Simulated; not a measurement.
**The vacancy V_Cd in CdS (F-43m) at charge −2**

One charge state (−2) of a vacancy in CdS (F-43m), run in a cell of 54 host atoms with 1 Cd taken out.

Main program and level: unnamed code; plane-wave PAW DFT, r2SCAN; relaxation and single points of a defect supercell at fixed charge in a uniform background.

## 1. Starting point

The cell holds 53 atoms: 26 Cd and 27 S. Its edges and angles: a = 12.471 Å, b = 12.471 Å, c = 12.471 Å, α = 60.0°, β = 60.0°, γ = 60.0°. It derives from CdS (space group F-43m). Nearest the centre at fractional (0.667, 0.333, 0.667): S40 at 2.55 Å, S22 at 2.55 Å, S24 at 2.55 Å, S28 at 2.55 Å, Cd50 at 4.16 Å, Cd45 at 4.16 Å, Cd37 at 4.16 Å, Cd5 at 4.16 Å. The cell carries charge −2.

As a file:

```xyz
53
Lattice="0.0000 8.8180 8.8180 8.8180 0.0000 8.8180 8.8180 8.8180 0.0000" Properties=species:S:1:pos:R:3 pbc="T T T"
Cd    0.0000    0.0000    0.0000
S     4.4090    4.4090    4.4090
Cd    2.9393    2.9393    0.0000
S     7.3484    7.3484    4.4090
Cd    5.8787    5.8787    0.0000
S    10.2877   10.2877    4.4090
Cd    2.9393    0.0000    2.9393
S     7.3484    4.4090    7.3484
Cd    5.8787    2.9393    2.9393
S    10.2877    7.3484    7.3484
Cd    8.8180    5.8787    2.9393
S    13.2270   10.2877    7.3484
Cd    5.8787    0.0000    5.8787
S    10.2877    4.4090   10.2877
Cd    8.8180    2.9393    5.8787
S    13.2270    7.3484   10.2877
Cd   11.7574    5.8787    5.8787
S    16.1664   10.2877   10.2877
Cd    0.0000    2.9393    2.9393
S     4.4090    7.3484    7.3484
Cd    2.9393    5.8787    2.9393
S     7.3484   10.2877    7.3484
Cd    5.8787    8.8180    2.9393
S    10.2877   13.2270    7.3484
Cd    2.9393    2.9393    5.8787
S     7.3484    7.3484   10.2877
Cd    5.8787    5.8787    5.8787
S    10.2877   10.2877   10.2877
Cd    8.8180    8.8180    5.8787
S    13.2270   13.2270   10.2877
Cd    5.8787    2.9393    8.8180
S    10.2877    7.3484   13.2270
Cd    8.8180    5.8787    8.8180
S    13.2270   10.2877   13.2270
Cd   11.7574    8.8180    8.8180
S    16.1664   13.2270   13.2270
Cd    0.0000    5.8787    5.8787
S     4.4090   10.2877   10.2877
Cd    2.9393    8.8180    5.8787
S     7.3484   13.2270   10.2877
Cd    5.8787   11.7574    5.8787
S    10.2877   16.1664   10.2877
Cd    2.9393    5.8787    8.8180
S     7.3484   10.2877   13.2270
Cd    5.8787    8.8180    8.8180
S    10.2877   13.2270   13.2270
S    13.2270   16.1664   13.2270
Cd    5.8787    5.8787   11.7574
S    10.2877   10.2877   16.1664
Cd    8.8180    8.8180   11.7574
S    13.2270   13.2270   16.1664
Cd   11.7574   11.7574   11.7574
S    16.1664   16.1664   16.1664
```

The host's dielectric constants go in as inputs: 6.49 for the electrons alone, 10.34 with the ions, computed on the host (DFPT, PBEsol, on the r2SCAN cell), and a cell off the functional's own equilibrium shifts the ionic part.

The cell's shortest repeat is 12.5 Å.

## 2. Relaxation, r2SCAN

Each atom starts 0.05 Å or so off its site in a random direction: a symmetric start keeps its symmetry, and would miss off-centre moves and Jahn–Teller distortions. Forces are taken at one point at (¼, ¼, ¼). The cell holds 2 electrons more than the neutral one, with a uniform background that keeps it neutral on the whole.

qm2.relax/input.yaml

```yaml
crystal:
  lattice:
    - [0.0, 2.93934313, 2.93934313]
    - [2.93934313, 0.0, 2.93934313]
    - [2.93934313, 2.93934313, 0.0]
  atoms:
    - { symbol: Cd, position: [0.0, 0.0, 0.0] }
    - { symbol: S, position: [0.75, 0.75, 0.75] }
  supercell: [3, 3, 3]
  defects: [{ vacancy: 46 }]
total_charge: -2
basis:
  ecutwfc: 500
  xc_grid: 2
hamiltonian:
  xc: r2scan
  pseudopotentials: { kind: paw, paw: { folder: soft_1 } }
kpoints:
  mp_grid: { grid: [1, 1, 1], shift: [0.25, 0.25, 0.25] }
scf:
  occupations: { method: fixed }
  max_iter: 100
output:
  forces: true
  charged_corrections: { epsilon: 6.49, static_epsilon: 10.34 }
relax:
  f_tol: 0.02
  max_steps: 80
  random_displacement: { amplitude: 0.05, seed: 560 }
checkpoint:
  write: "../qm2.relax.run"
  compress: false
  write_wavefunctions: true
  write_every: 100000
```

Launch:

```
$ dft run input.yaml --threads 6 --pin off --max-ram 37683MiB --backend cuda --events-out ev --progress --plain --runs-dir out
```

Numbers of over 12 decimals in the logs are rounded to 6 here.

Log:

```text
[... repeated set-up lines and file paths are left out, and long positions are rounded to six places ...]
Engine: dft, x86_64-unknown-linux-gnu
Pseudopotentials: kind: paw
Pseudopotential: Cd, paw, valence charge 20, recommended cutoff 500 eV (meta_gga), soft_1/Cd.paw
Pseudopotential: S, paw, valence charge 6, recommended cutoff 500 eV (meta_gga), soft_1/S.paw
Functional definition: r2SCAN
  parameter k0 = 0.174
  parameter k1 = 0.065
  parameter a1 = 4.9479
  exchange = r2scan_x(k0 = k0, k1 = k1, a1 = a1)
  correlation = r2scan_c
device memory: the entry about to start is reckoned to put 6.2 GiB on a device that reports 62.4 GiB free
GPU FFT provider: cuFFT
GPU libraries: cuBLAS 13.8.2, cuFFT 12.4.0, cuSOLVER 12.3.4
Crystal: 53 atoms, lattice volume = 1371.338 Å³
Basis set: ecut = 500 eV, 34717 PW (Γ), exchange–correlation on 192×192×192 points (8 copies of the dense FFT grid, shifted against one another)
Bands: 411, of which v1, the nominal top of the filled ones, is band 342 counted from 1 (341 counted from 0)
Symmetry: 1 space group operations
k-points: 1
Non-local potential: Cd, projectors of the file, l = 0: 3, l = 1: 2, l = 2: 2, l = 3: 1
Non-local potential: S, projectors of the file, l = 0: 2, l = 1: 2, l = 2: 1
PAW form: soft (Blöchl's): semilocal exchange-correlation on the pseudo side does not see the compensation charge
PAW frozen core: Cd, regenerated for the run's functional (the file was generated under x = pbe(κ = 0.804, μ = 0.219515), c = pbe(β = 0.066725))
PAW frozen core: S, regenerated for the run's functional (the file was generated under x = pbe(κ = 0.804, μ = 0.219515), c = pbe(β = 0.066725))
PAW one-centre angular grid: Cd, 590 points (default); XC on 160 Gauss nodes
PAW one-centre angular grid: S, 302 points (default); XC on 160 Gauss nodes
Initial density: superposition of atomic densities (chi_scale 0.1, normalization cell, long waves kept (reshape's long-wave potential 0.17 eV rms))
Initial wavefunctions: pseudopotential atomic-orbital guess
GPU buffer pool allocated for 884736 grid points (all kernels)
GPU transforms: local potential: pruned to the plane-wave sphere, on 90×90×90; band sums: pruned to the plane-wave sphere, on 96×96×96
Functional: x = r2scan, c = r2scan; τ floored in thin density (d = 2e-4 eV/Å³)
iter 1 solved again at ethr=1.50e-3 eV; its pass at ethr=3.10e-3 eV (dr2=1.03e1 eV) is discarded
SCF iter   1: F=—  HF=-239454.955087 eV  |F-HF|=—  |Δ(HF+E_count)|=         —  Δρ=2.72e-2  dr2=1.03e1  dr2_τ=6.46e-1  ethr=1.50e-3  ⟨swp⟩=1.0  Hψ=1642  notcnv=0  defer=60
preconditioner: auto → Resta (q_TF=auto, 2.430 Å⁻¹)  ε∞=4.3  [insulator: Δε(μ)=2.004 eV  Ē_g=12.036 eV  n_scr=330 (ndim 8)  ℏωp=21.9 eV  f_vac=0.086  ε∞_Penn≈4.3]
SCF iter   2: F=—  HF=-239455.084168 eV  |F-HF|=—  |Δ(HF+E_count)|=   1.29e-1  Δρ=1.58e-2  dr2=3.13e0  dr2_τ=1.66e-1  ethr=1.50e-3  ⟨swp⟩=2.0  Hψ=567  notcnv=0  defer=67
SCF iter   3: F=—  HF=-239455.488417 eV  |F-HF|=—  |Δ(HF+E_count)|=   4.04e-1  Δρ=3.09e-3  dr2=1.43e-1  dr2_τ=8.07e-3  ethr=4.58e-4  ⟨swp⟩=2.0  Hψ=520  notcnv=0  defer=67
SCF iter   4: F=—  HF=-239455.522011 eV  |F-HF|=—  |Δ(HF+E_count)|=   3.36e-2  Δρ=1.00e-3  dr2=1.26e-2  dr2_τ=6.84e-4  ethr=2.09e-5  ⟨swp⟩=3.0  Hψ=592  notcnv=0  defer=67
SCF iter   5: F=—  HF=-239455.531093 eV  |F-HF|=—  |Δ(HF+E_count)|=   9.08e-3  Δρ=3.27e-4  dr2=2.19e-3  dr2_τ=1.09e-4  ethr=1.84e-6  ⟨swp⟩=2.0  Hψ=669  notcnv=0  defer=67
SCF iter   6: F=—  HF=-239455.532307 eV  |F-HF|=—  |Δ(HF+E_count)|=   1.21e-3  Δρ=8.66e-5  dr2=1.60e-4  dr2_τ=7.30e-6  ethr=3.19e-7  ⟨swp⟩=2.0  Hψ=627  notcnv=0  defer=67
SCF iter   7: F=—  HF=-239455.532358 eV  |F-HF|=—  |Δ(HF+E_count)|=   5.15e-5  Δρ=2.48e-5  dr2=1.45e-5  dr2_τ=1.48e-6  ethr=2.34e-8  ⟨swp⟩=2.0  Hψ=566  notcnv=0  defer=67
SCF iter   8: F=-239455.532362 eV  HF=-239455.532361 eV  |F-HF|=3.98e-7  |Δ(HF+E_count)|=   3.11e-6  Δρ=6.97e-6  dr2=1.26e-6  dr2_τ=5.86e-8  ethr=1.46e-9  ⟨swp⟩=4.0  Hψ=1228  notcnv=0
SCF 1 converged in 8 iterations: F = -239455.532362 eV  dr2 = 1.26e-6
  greatest PAW one-centre occupation: 1.002 electrons in one spin orbital (limit 2), on the Cd atom at site 51 (counted from 0), in its partial waves of l = 0
relax step   1: F+E_penalty+E_count = -239455.53236151 eV  Δ(F+E_penalty+E_count) = +0.000e0 eV  max|allowed force component| = 8.232e-1 eV/Å  Δτ_max = 0.0000 Å  (8 SCF iters, dr2 threshold 1.00e-5 eV, accepted)
[... the SCF cycles and remarks between the steps are left out from here to the last step ...]
relax step   2: F+E_penalty+E_count = -239456.32648838 eV  Δ(F+E_penalty+E_count) = -7.941e-1 eV  max|allowed force component| = 2.197e-1 eV/Å  Δτ_max = 0.1956 Å  (7 SCF iters, dr2 threshold 4.24e-5 eV, accepted)
relax step   3: F+E_penalty+E_count = -239456.37520464 eV  Δ(F+E_penalty+E_count) = -4.872e-2 eV  max|allowed force component| = 7.968e-2 eV/Å  Δτ_max = 0.0435 Å  (6 SCF iters, dr2 threshold 3.02e-6 eV, accepted)
relax step   4: F+E_penalty+E_count = -239456.36180990 eV  Δ(F+E_penalty+E_count) = +1.339e-2 eV  max|allowed force component| = 9.180e-2 eV/Å  Δτ_max = 0.0825 Å  (7 SCF iters, dr2 threshold 4.52e-7 eV, rejected (line search))
SCF iter   1: F=—  HF=-239455.990361 eV  |F-HF|=—  |Δ(HF+E_count)|=         —  Δρ=1.63e-3  dr2=1.91e-2  dr2_τ=6.86e-1  ethr=2.93e-5  ⟨swp⟩=6.0  Hψ=1016  notcnv=0  defer=67
SCF iter   2: F=—  HF=-239456.363664 eV  |F-HF|=—  |Δ(HF+E_count)|=   3.73e-1  Δρ=7.44e-4  dr2=4.20e-3  dr2_τ=5.89e-4  ethr=2.79e-6  ⟨swp⟩=4.0  Hψ=879  notcnv=0  defer=67
SCF iter   3: F=—  HF=-239456.373488 eV  |F-HF|=—  |Δ(HF+E_count)|=   9.82e-3  Δρ=4.25e-4  dr2=1.62e-3  dr2_τ=1.21e-4  ethr=6.14e-7  ⟨swp⟩=2.0  Hψ=679  notcnv=0  defer=67
SCF iter   4: F=—  HF=-239456.381996 eV  |F-HF|=—  |Δ(HF+E_count)|=   8.51e-3  Δρ=5.67e-5  dr2=5.46e-5  dr2_τ=2.43e-6  ethr=2.37e-7  ⟨swp⟩=3.0  Hψ=679  notcnv=0  defer=63
SCF iter   5: F=—  HF=-239456.382503 eV  |F-HF|=—  |Δ(HF+E_count)|=   5.07e-4  Δρ=2.00e-5  dr2=5.54e-6  dr2_τ=3.03e-7  ethr=7.98e-9  ⟨swp⟩=2.0  Hψ=625  notcnv=0  defer=60
SCF iter   6: F=—  HF=-239456.382505 eV  |F-HF|=—  |Δ(HF+E_count)|=   2.17e-6  Δρ=8.16e-6  dr2=7.86e-7  dr2_τ=4.51e-8  ethr=8.10e-10  ⟨swp⟩=2.0  Hψ=680  notcnv=0  defer=60
SCF iter   7: F=-239456.382506 eV  HF=-239456.382506 eV  |F-HF|=1.62e-8  |Δ(HF+E_count)|=   5.51e-8  Δρ=1.99e-6  dr2=6.36e-8  dr2_τ=2.58e-9  ethr=1.46e-11  ⟨swp⟩=3.0  Hψ=1636  notcnv=0
SCF 5 converged in 7 iterations: F = -239456.382506 eV  dr2 = 6.36e-8
relax step   5: F+E_penalty+E_count = -239456.38250556 eV  Δ(F+E_penalty+E_count) = -7.301e-3 eV  max|allowed force component| = 1.777e-2 eV/Å  Δτ_max = 0.0259 Å  (7 SCF iters, accepted)
NSCF: frozen V_eff on 1 k-points
the band table was solved once a step of the walk had ended and its energy, with any forces and stress, was formed, with the checks that follow a solve (2254 applications of the Hamiltonian). They found nothing against the state; [...]
iter 1 solved again at ethr=9.33e-12 eV; its pass at ethr=3.10e-3 eV (dr2=6.38e-8 eV) is discarded
SCF iter   1: F=—  HF=-239456.382506 eV  |F-HF|=—  |Δ(HF+E_count)|=         —  Δρ=1.99e-6  dr2=6.37e-8  dr2_τ=2.58e-9  ethr=9.33e-12  ⟨swp⟩=2.0  Hψ=1483  notcnv=0
SCF iter   2: F=-239456.382506 eV  HF=-239456.382506 eV  |F-HF|=1.53e-8  |Δ(HF+E_count)|=   1.49e-8  Δρ=1.11e-6  dr2=2.40e-8  dr2_τ=4.79e-10  ethr=9.31e-12  ⟨swp⟩=3.0  Hψ=1084  notcnv=0
SCF 6 converged in 2 iterations: F = -239456.382506 eV  dr2 = 2.40e-8
NSCF: frozen V_eff on 1 k-points
the band table was solved once a step of the walk had ended and its energy, with any forces and stress, was formed, with the checks that follow a solve (1637 applications of the Hamiltonian). They found nothing against the state; [...]
SCF converged after 2 iterations
Free energy (F): -239456.382506 eV
Harris-Foulkes:  -239456.382506 eV  (|F-HF|=1.53e-8)
Internal energy: -239456.382506 eV  (E = F + TS)
E sigma→0 (E₀):  -239456.382506 eV
Fermi energy:    6.216120 eV
--- Per-component energies (eV) ---
  E_band       = -14253.499221
  E_kinetic    = 14314.791990
  E_local      = -108317.702141  (includes V_loc(G=0)·N_el)
  E_nonlocal   = 4089.696138
  E_hartree    = 49276.382685
  E_xc         = -6141.259145
  E_vxc        = -8052.522455  (∫ρ·V_xc dr)
  E_paw        = -123832.034639  (= ΣΔE_a)
  E_vpaw       = -15342.417396  (= ΣTr[D̂ρ^β])
  E_aug_tail   = 0.000355  (compensation charges beyond the density's cutoff)
  E_vtau       = 501.892129  (kinetic-family band-sum trace: ∫τ·v_τ [+ j·A + Jᵃ·Aᵃ] dr)
  E_ewald      = -68828.610164
  E_core_change = -17.647585  (= ΣΔE_core)
  E_smearing   = -0.000000  (= −TS)
  E_closure    = 0.000000  (closes the sum)
  E_deformation_potential = -24.379839  (in the stress; not in F)
  Σ components = -239456.382506   (vs F -239456.382506, Δ=0.00e0)
--- Forces (eV/Å), atoms counted from 1 ---
  atom   1  Cd     0.00131989    -0.00185844    -0.00375993
  atom   2  S      0.00087570    -0.00093917     0.00004251
  [... 2 atoms left out ...]
  atom   5  Cd     0.00008098     0.00885489     0.01287728
  [... 16 atoms left out ...]
  atom  22  S      0.00747011    -0.01371209    -0.00591956
  [... 1 atom left out ...]
  atom  24  S      0.00414339    -0.00814773    -0.00572803
  atom  25  Cd    -0.00975565     0.00577988     0.00540989
  [... 2 atoms left out ...]
  atom  28  S      0.00340082    -0.00367361    -0.00447388
  [... 8 atoms left out ...]
  atom  37  Cd     0.00293189     0.00637314    -0.00214801
  [... 2 atoms left out ...]
  atom  40  S     -0.00249253    -0.00607155     0.00257996
  [... 2 atoms left out ...]
  atom  43  Cd    -0.00499869     0.00304778    -0.00133372
  [... 6 atoms left out ...]
  atom  50  Cd    -0.00385395     0.00324140    -0.00100575
  [... 1 atom left out ...]
  atom  52  Cd    -0.01404725    -0.00588837     0.00478024
  [... 1 atom left out ...]
  max |Σ_I F_I| component: 6.55e-4 eV/Å
--- Charged-cell corrections in eV (Makov–Payne, q = -2.000 e, ε = 10.340) ---
  F (periodic)     = -239456.382506  (uncorrected; the corrections below are reported, never added to it)
  E_corr1          = +0.724079  (monopole, q²α_M/2εL)
  F Makov-Payne    = -239455.658426  (F + E_corr1; no measured alignment; for a localised charge, not one spread in a band: unchecked)
  no potential alignment in this run, which stands beside a crystal: run the host's input off dft write-host-input, and read the two finished runs by dft place-levels (neither reads a slab, a wire or a sheet, whose cell leaves a vacuum)
--- Band table (eV) ---
  k-point 0: bands = ["-98.1894", "-98.1890", "-98.1889", "-98.1888", [... 403 left out ...] "13.6165", "13.6803", "13.6824", "13.7289"]
--- Relaxed structure (5 steps of the walk, 4 accepted, 0 SCFs on fresh bases) ---
  F+E_penalty+E_count = -239456.38250556 eV   max|allowed force component| = 1.777e-2 eV/Å
  atoms:
    - { symbol: Cd, position: [-0.001488, 0.000683, -0.001242] }
    - { symbol: S, position: [0.250103, 0.250510, 0.250001] }
    [... 2 atoms left out ...]
    - { symbol: Cd, position: [-0.004020, 0.009849, 0.663128] }
    [... 16 atoms left out ...]
    - { symbol: S, position: [0.589932, 0.255684, 0.590887] }
    [... 1 atom left out ...]
    - { symbol: S, position: [0.586891, 0.253291, 0.906646] }
    - { symbol: Cd, position: [0.343785, 0.328941, -0.002767] }
    [... 2 atoms left out ...]
    - { symbol: S, position: [0.586794, 0.571981, 0.587684] }
    [... 8 atoms left out ...]
    - { symbol: Cd, position: [0.662238, 0.010422, -0.002968] }
    [... 2 atoms left out ...]
    - { symbol: S, position: [0.906261, 0.252802, 0.586904] }
    [... 2 atoms left out ...]
    - { symbol: Cd, position: [0.662068, 0.328653, -0.001420] }
    [... 6 atoms left out ...]
    - { symbol: Cd, position: [0.662380, 0.662806, 0.344774] }
    [... 1 atom left out ...]
    - { symbol: Cd, position: [0.661880, 0.663213, 0.663957] }
    [... 1 atom left out ...]
```

It took 13 s on 1 × NVIDIA H100 80GB HBM3 with 6 threads of AMD EPYC 7R13 (Zen 3), shared host; peak memory 2.3 GiB; 16 s of CPU time.

Relaxation path:

```csv
step,energy less that of the first step (eV),largest force component (eV/Å)
1,0.0000,0.8232
2,-0.7941,0.2197
3,-0.8428,0.0797
4,-0.8294,0.0918
5,-0.8501,0.0178
```

Relaxation step 4 was tried and not accepted.

The atoms that moved most (Å, from the sites as typed, ahead of the random displacement, the mean shift of all atoms taken out):

```csv
atom,dx,dy,dz,length
S22,0.113,0.117,0.112,0.198
Cd45,0.084,0.082,-0.072,0.138
Cd29,-0.077,0.078,0.080,0.135
Cd41,0.075,-0.080,0.076,0.133
Cd11,-0.075,-0.065,-0.070,0.122
Cd52,-0.058,-0.074,-0.069,0.116
Cd43,-0.057,-0.061,-0.078,0.114
Cd37,0.062,-0.073,0.057,0.111
```

The largest force component ends at 0.0178 eV/Å, within the tolerance of 0.02 eV/Å. The energy fell by 0.85 eV, counted from the randomly displaced start.

The atoms nearest to the centre after the run:

```csv
atom,distance (Å)
S22,2.344
S28,2.430
S40,2.440
S24,2.444
Cd45,4.032
Cd29,4.043
Cd41,4.051
Cd50,4.062
Cd11,4.065
Cd52,4.068
Cd35,4.068
Cd5,4.071
Cd37,4.074
Cd25,4.075
Cd9,4.078
Cd43,4.082
```

[end of part 1 of 2]

[Logs are printed without paths, hosts, clocks, repeated set-up lines and the standing remarks that a program may print on its own settings, such as how far it seeks lower states.]

[Hosts, paths, dates, database ids (printed as entryN), source tags and the programs' standing remarks are cut or masked in the printed files.]

[A defect's name tells the site on which it was built; relaxed atoms can leave that site.]

[For some hosts the program warned that the k-mesh of the response run may be too coarse for force constants and the static dielectric constant; such warnings are not shown here.]
